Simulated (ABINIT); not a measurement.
# NaCl (Fm-3m): a self-consistent loop beyond G0W0, cycle by cycle, part 2 of 2

Aim: iterate the self-energy on NaCl (Fm-3m) and follow the gap from cycle to cycle.

ABINIT 10.8.3; PBE and many-body steps on it, plane waves. Known limits of the many-body steps: not at the basis limit; coarse k mesh.

So far. Step 17 (Self-consistent COHSEX, cycle 5): Against the cycle before, the gap moves by −0.073 eV.

The database entry behind the starting cell differs from later determinations by our own check (an axis about 0.4 % short against later determinations), so it need not match the best structure at ambient conditions.

**19. Screening, 4×4×4 mesh, 80 bands, screening to 136.1 eV**

This step: RPA screening on PBE from quasiparticle energies and orbitals, plane waves, norm-conserving pseudopotentials.

run.abi reads:

```
acell 3*1.0 Angstrom
rprim 
  0.000000000000 2.810000000000 2.810000000000
  2.810000000000 0.000000000000 2.810000000000
  2.810000000000 2.810000000000 0.000000000000
ntypat 2
znucl 11 17
natom 2
typat 1 2
xred 
  0.000000000000 0.000000000000 0.000000000000
  0.500000000000 0.500000000000 0.500000000000
pp_dirpath "pseudos"
pseudos "Na.upf, Cl.upf"
ecut 38
ngkpt 4 4 4
nshiftk 1
shiftk 0 0 0
kptopt 1
chksymbreak 0
istwfk *1
occopt 1
irdwfk 1
optdriver 3
nband 80
ecuteps 5
inclvkb 2
awtr 1
symchi 1
gwcalctyp 27
nfreqre 1
nfreqim 0
irdqps 1
nqptdm 7
qptdm 
  0.2500000000 0.0000000000 0.0000000000
  0.5000000000 0.0000000000 0.0000000000
  0.2500000000 0.2500000000 0.0000000000
  0.5000000000 0.2500000000 0.0000000000
  -0.2500000000 0.2500000000 0.0000000000
  0.5000000000 0.5000000000 0.0000000000
  -0.2500000000 0.5000000000 0.2500000000
indata_prefix "in"
outdata_prefix "out"
tmpdata_prefix "tmp"
```

mrgscr.stdin reads:

```
2
merged
q0_SCR
out_SCR
1
```

On the command line:

```sh
$ OMP_NUM_THREADS=1 mpirun -n 8 abinit run.abi > log; mrgscr < mrgscr.stdin
```

The job ended after 6.2 s (8 MPI ranks of Arm Neoverse V2, shared host; peak memory 1.1 GiB).

Numbers from this step:

| Quantity | Value |
| --- | --- |
| plasma frequency | 22.30 eV |
| plane waves in the screening matrix | 169 |

This screening reads the quasiparticle levels of the cycle before.

**20. Self-consistent COHSEX, cycle 6**

This step: self-consistent COHSEX on PBE, plane waves, norm-conserving pseudopotentials.

Edit run.abi of step 19 so:

```diff
@@ -23,14 +23,10 @@
 irdwfk 1
-optdriver 3
+optdriver 4
 nband 80
-ecuteps 5
-inclvkb 2
-awtr 1
-symchi 1
 gwcalctyp 27
-nfreqre 1
-nfreqim 0
-irdqps 1
-nqptdm 7
-qptdm 
+ecutsigx 38
+symsigma 0
+nkptgw 8
+kptgw 
+  0.0000000000 0.0000000000 0.0000000000
   0.2500000000 0.0000000000 0.0000000000
@@ -42,2 +38,15 @@
   -0.2500000000 0.5000000000 0.2500000000
+bdgw 
+  1 30
+  1 30
+  1 30
+  1 30
+  1 30
+  1 30
+  1 30
+  1 30
+ecuteps 5
+irdscr 1
+irdqps 1
+rhoqpmix 0.3
 indata_prefix "in"
```

On the command line:

```sh
$ OMP_NUM_THREADS=1 mpirun -n 8 abinit run.abi > log
```

Wall time 47 s (8 MPI ranks); peak memory 4.1 GiB; 6.2 min of CPU time.

This step gave:

* quasiparticle gap on the mesh: 10.53 eV
* gap of the density functional on the mesh: 5.150 eV
* k of the valence top: 0, 0, 0
* k of the conduction bottom: 0, 0, 0
* least direct quasiparticle gap on the computed points: 10.53 eV

Against the cycle before, the gap moves by −0.044 eV.

**21. Screening, 4×4×4 mesh, 80 bands, screening to 136.1 eV**

This step: RPA screening on PBE, plane waves, norm-conserving pseudopotentials.

run.abi reads:

```
acell 3*1.0 Angstrom
rprim 
  0.000000000000 2.810000000000 2.810000000000
  2.810000000000 0.000000000000 2.810000000000
  2.810000000000 2.810000000000 0.000000000000
ntypat 2
znucl 11 17
natom 2
typat 1 2
xred 
  0.000000000000 0.000000000000 0.000000000000
  0.500000000000 0.500000000000 0.500000000000
pp_dirpath "pseudos"
pseudos "Na.upf, Cl.upf"
ecut 38
ngkpt 4 4 4
nshiftk 1
shiftk 0 0 0
kptopt 1
chksymbreak 0
istwfk *1
occopt 1
irdwfk 1
optdriver 3
nband 80
ecuteps 5
inclvkb 2
awtr 1
symchi 1
gwcalctyp 27
nfreqre 1
nfreqim 0
mbpt_sciss 5.610 eV
nqptdm 1
qptdm 
  0 0 0
indata_prefix "in"
outdata_prefix "out"
tmpdata_prefix "tmp"
```

Run time: 2.7 s. Hardware: 8 MPI ranks; peak memory 0.16 GiB.

This step gave:

* ε∞ with local fields, on this mesh, along the program's q direction: 1.931
* the same without local fields: 2.154
* plasma frequency: 22.30 eV
* plane waves in the screening matrix: 169

This screening uses the functional's bands under a rigid shift, the mean opening of the cycle before.

**22. Screening, 4×4×4 mesh, 80 bands, screening to 136.1 eV**

This step: RPA screening on PBE from quasiparticle energies and orbitals, plane waves, norm-conserving pseudopotentials.

Edit run.abi of step 21 so:

```diff
@@ -32,6 +32,12 @@
 nfreqim 0
-mbpt_sciss 5.610 eV
-nqptdm 1
+irdqps 1
+nqptdm 7
 qptdm 
-  0 0 0
+  0.2500000000 0.0000000000 0.0000000000
+  0.5000000000 0.0000000000 0.0000000000
+  0.2500000000 0.2500000000 0.0000000000
+  0.5000000000 0.2500000000 0.0000000000
+  -0.2500000000 0.2500000000 0.0000000000
+  0.5000000000 0.5000000000 0.0000000000
+  -0.2500000000 0.5000000000 0.2500000000
 indata_prefix "in"
```

mrgscr.stdin is that of step 19.

On the command line:

```sh
$ OMP_NUM_THREADS=1 mpirun -n 8 abinit run.abi > log; mrgscr < mrgscr.stdin
```

Elapsed: 6.2 s, on 8 MPI ranks; peak memory 1.1 GiB; 48 s of CPU time.

This step gave:

```yaml
plasma_frequency: 22.30 eV
plane_waves_in_the_screening_matrix: 169
```

This screening reads the quasiparticle levels of the cycle before.

**23. Self-consistent COHSEX, cycle 7**

This step: self-consistent COHSEX on PBE, plane waves, norm-conserving pseudopotentials.

Edit run.abi of step 22 so:

```diff
@@ -23,14 +23,10 @@
 irdwfk 1
-optdriver 3
+optdriver 4
 nband 80
-ecuteps 5
-inclvkb 2
-awtr 1
-symchi 1
 gwcalctyp 27
-nfreqre 1
-nfreqim 0
-irdqps 1
-nqptdm 7
-qptdm 
+ecutsigx 38
+symsigma 0
+nkptgw 8
+kptgw 
+  0.0000000000 0.0000000000 0.0000000000
   0.2500000000 0.0000000000 0.0000000000
@@ -42,2 +38,15 @@
   -0.2500000000 0.5000000000 0.2500000000
+bdgw 
+  1 30
+  1 30
+  1 30
+  1 30
+  1 30
+  1 30
+  1 30
+  1 30
+ecuteps 5
+irdscr 1
+irdqps 1
+rhoqpmix 0.3
 indata_prefix "in"
```

On the command line:

```sh
$ OMP_NUM_THREADS=1 mpirun -n 8 abinit run.abi > log
```

The job ended after 47 s (8 MPI ranks; peak memory 4.1 GiB; 6.2 min of CPU time).

This step gave:

```yaml
quasiparticle_gap_on_the_mesh: 10.51 eV
gap_of_the_density_functional_on_the_mesh: 5.150 eV
k_of_the_valence_top: 0, 0, 0
k_of_the_conduction_bottom: 0, 0, 0
least_direct_quasiparticle_gap_on_the_computed_points: 10.51 eV
```

Against the cycle before, the gap moves by −0.017 eV.

**24. Screening, 4×4×4 mesh, 80 bands, screening to 136.1 eV**

This step: RPA screening on PBE, plane waves, norm-conserving pseudopotentials.

run.abi reads:

```
acell 3*1.0 Angstrom
rprim 
  0.000000000000 2.810000000000 2.810000000000
  2.810000000000 0.000000000000 2.810000000000
  2.810000000000 2.810000000000 0.000000000000
ntypat 2
znucl 11 17
natom 2
typat 1 2
xred 
  0.000000000000 0.000000000000 0.000000000000
  0.500000000000 0.500000000000 0.500000000000
pp_dirpath "pseudos"
pseudos "Na.upf, Cl.upf"
ecut 38
ngkpt 4 4 4
nshiftk 1
shiftk 0 0 0
kptopt 1
chksymbreak 0
istwfk *1
occopt 1
irdwfk 1
optdriver 3
nband 80
ecuteps 5
inclvkb 2
awtr 1
symchi 1
gwcalctyp 27
nfreqre 1
nfreqim 0
mbpt_sciss 5.595 eV
nqptdm 1
qptdm 
  0 0 0
indata_prefix "in"
outdata_prefix "out"
tmpdata_prefix "tmp"
```

Run time: 2.7 s. Hardware: 8 MPI ranks; peak memory 0.16 GiB.

This step gave:

| Item | Value |
| --- | --- |
| ε∞ with local fields, on this mesh, along the program's q direction | 1.932 |
| the same without local fields | 2.155 |
| plasma frequency | 22.30 eV |
| plane waves in the screening matrix | 169 |

This screening uses the functional's bands under a rigid shift, the mean opening of the cycle before.

**25. Screening, 4×4×4 mesh, 80 bands, screening to 136.1 eV**

This step: RPA screening on PBE from quasiparticle energies and orbitals, plane waves, norm-conserving pseudopotentials.

Edit run.abi of step 24 so:

```diff
@@ -32,6 +32,12 @@
 nfreqim 0
-mbpt_sciss 5.595 eV
-nqptdm 1
+irdqps 1
+nqptdm 7
 qptdm 
-  0 0 0
+  0.2500000000 0.0000000000 0.0000000000
+  0.5000000000 0.0000000000 0.0000000000
+  0.2500000000 0.2500000000 0.0000000000
+  0.5000000000 0.2500000000 0.0000000000
+  -0.2500000000 0.2500000000 0.0000000000
+  0.5000000000 0.5000000000 0.0000000000
+  -0.2500000000 0.5000000000 0.2500000000
 indata_prefix "in"
```

mrgscr.stdin is that of step 22.

On the command line:

```sh
$ OMP_NUM_THREADS=1 mpirun -n 8 abinit run.abi > log; mrgscr < mrgscr.stdin
```

Elapsed: 6.2 s, on 8 MPI ranks; peak memory 1.1 GiB; 48 s of CPU time.

This step gave:

| Property | Result |
| --- | --- |
| plasma frequency | 22.30 eV |
| plane waves in the screening matrix | 169 |

This screening reads the quasiparticle levels of the cycle before.

**26. Self-consistent COHSEX, cycle 8**

This step: self-consistent COHSEX on PBE, plane waves, norm-conserving pseudopotentials.

Edit run.abi of step 25 so:

```diff
@@ -23,14 +23,10 @@
 irdwfk 1
-optdriver 3
+optdriver 4
 nband 80
-ecuteps 5
-inclvkb 2
-awtr 1
-symchi 1
 gwcalctyp 27
-nfreqre 1
-nfreqim 0
-irdqps 1
-nqptdm 7
-qptdm 
+ecutsigx 38
+symsigma 0
+nkptgw 8
+kptgw 
+  0.0000000000 0.0000000000 0.0000000000
   0.2500000000 0.0000000000 0.0000000000
@@ -42,2 +38,15 @@
   -0.2500000000 0.5000000000 0.2500000000
+bdgw 
+  1 30
+  1 30
+  1 30
+  1 30
+  1 30
+  1 30
+  1 30
+  1 30
+ecuteps 5
+irdscr 1
+irdqps 1
+rhoqpmix 0.3
 indata_prefix "in"
```

On the command line:

```sh
$ OMP_NUM_THREADS=1 mpirun -n 8 abinit run.abi > log
```

Wall time 47 s (8 MPI ranks); peak memory 4.1 GiB; 6.2 min of CPU time.

Numbers from this step:

```
quasiparticle gap on the mesh                         : 10.51 eV
gap of the density functional on the mesh             : 5.150 eV
k of the valence top                                  : 0, 0, 0
k of the conduction bottom                            : 0, 0, 0
least direct quasiparticle gap on the computed points : 10.51 eV
```

Against the cycle before, the gap moves by −0.002 eV.

**27. Side by side**

Times are wall times on 8 MPI ranks of Arm Neoverse V2, shared host, good to a factor of about two. A run's time includes the screening step that it read.

```tsv
run	mesh	bands	screening cutoff (eV)	DFT gap (eV)	gap on the mesh (eV)	direct (eV)	ε∞ used	time
G0W0	4×4×4	80	136.1	5.150	7.987	7.987	2.38	10 s
self-consistent COHSEX, cycle 1	4×4×4	80	136.1	5.150	9.666	9.666	2.38	56 s
self-consistent COHSEX, cycle 2	4×4×4	80	136.1	5.150	10.600	10.600	1.98	60 s
self-consistent COHSEX, cycle 3	4×4×4	80	136.1	5.150	10.707	10.707	1.93	57 s
self-consistent COHSEX, cycle 4	4×4×4	80	136.1	5.150	10.643	10.643	1.92	58 s
self-consistent COHSEX, cycle 5	4×4×4	80	136.1	5.150	10.570	10.570	1.93	57 s
self-consistent COHSEX, cycle 6	4×4×4	80	136.1	5.150	10.526	10.526	1.93	55 s
self-consistent COHSEX, cycle 7	4×4×4	80	136.1	5.150	10.509	10.509	1.93	55 s
self-consistent COHSEX, cycle 8	4×4×4	80	136.1	5.150	10.507	10.507	1.93	55 s
```

**28. Summary of results**

| Item | Value |
| --- | --- |
| G0W0 | 7.987 eV |
| self-consistent COHSEX, cycle 1 | 9.666 eV |
| self-consistent COHSEX, cycle 2 | 10.600 eV |
| self-consistent COHSEX, cycle 3 | 10.707 eV |
| self-consistent COHSEX, cycle 4 | 10.643 eV |
| self-consistent COHSEX, cycle 5 | 10.570 eV |
| self-consistent COHSEX, cycle 6 | 10.526 eV |
| self-consistent COHSEX, cycle 7 | 10.509 eV |
| self-consistent COHSEX, cycle 8 | 10.507 eV |
| known limits | not at the basis limit; coarse k mesh |

In words: Only the bands that the input lists are updated; the others, empty or deep, keep the functional's energies or take a rigid shift. Self-consistent COHSEX ends at 10.51 eV, +2.52 eV from G0W0, after 8 cycles that took 7.4 min beside the first screening; the last moved the gap by 0.002 eV. Bands and cutoff are finite, so the gap is not at the basis limit. The miss can reach some tenths of an eV and take either sign; the mesh is an error of its own. The 4×4×4 mesh is coarse for this cell, which bears on the long-range parts of exchange and screening. In the updated screening the q = 0 part is built from Kohn-Sham bands under a rigid shift, the other q from the quasiparticle levels.

[Paths, hosts, dates, memory and timing lines, banners, echoed tables and standing remarks are left out of the program output.]

[Logs are printed without paths, hosts, clocks, repeated set-up lines and the standing remarks that a program may print on its own settings, such as how far it seeks lower states.]

[Runs of the session that timed out or met a known fault of the program may be left out.]

[Hosts, paths, dates, database ids (printed as entryN), source tags and the programs' standing remarks are cut or masked in the printed files.]

[G0W0 gaps are taken among the corrected bands and points alone; a level outside them can change the order at an edge.]

[Where the unnamed code stands beside ABINIT at settings called matched, ABINIT's density can come from a denser mesh and the files from another edition; pairs whose starting gaps differed by over 0.03 eV were left out, so agreement reads better than it is.]
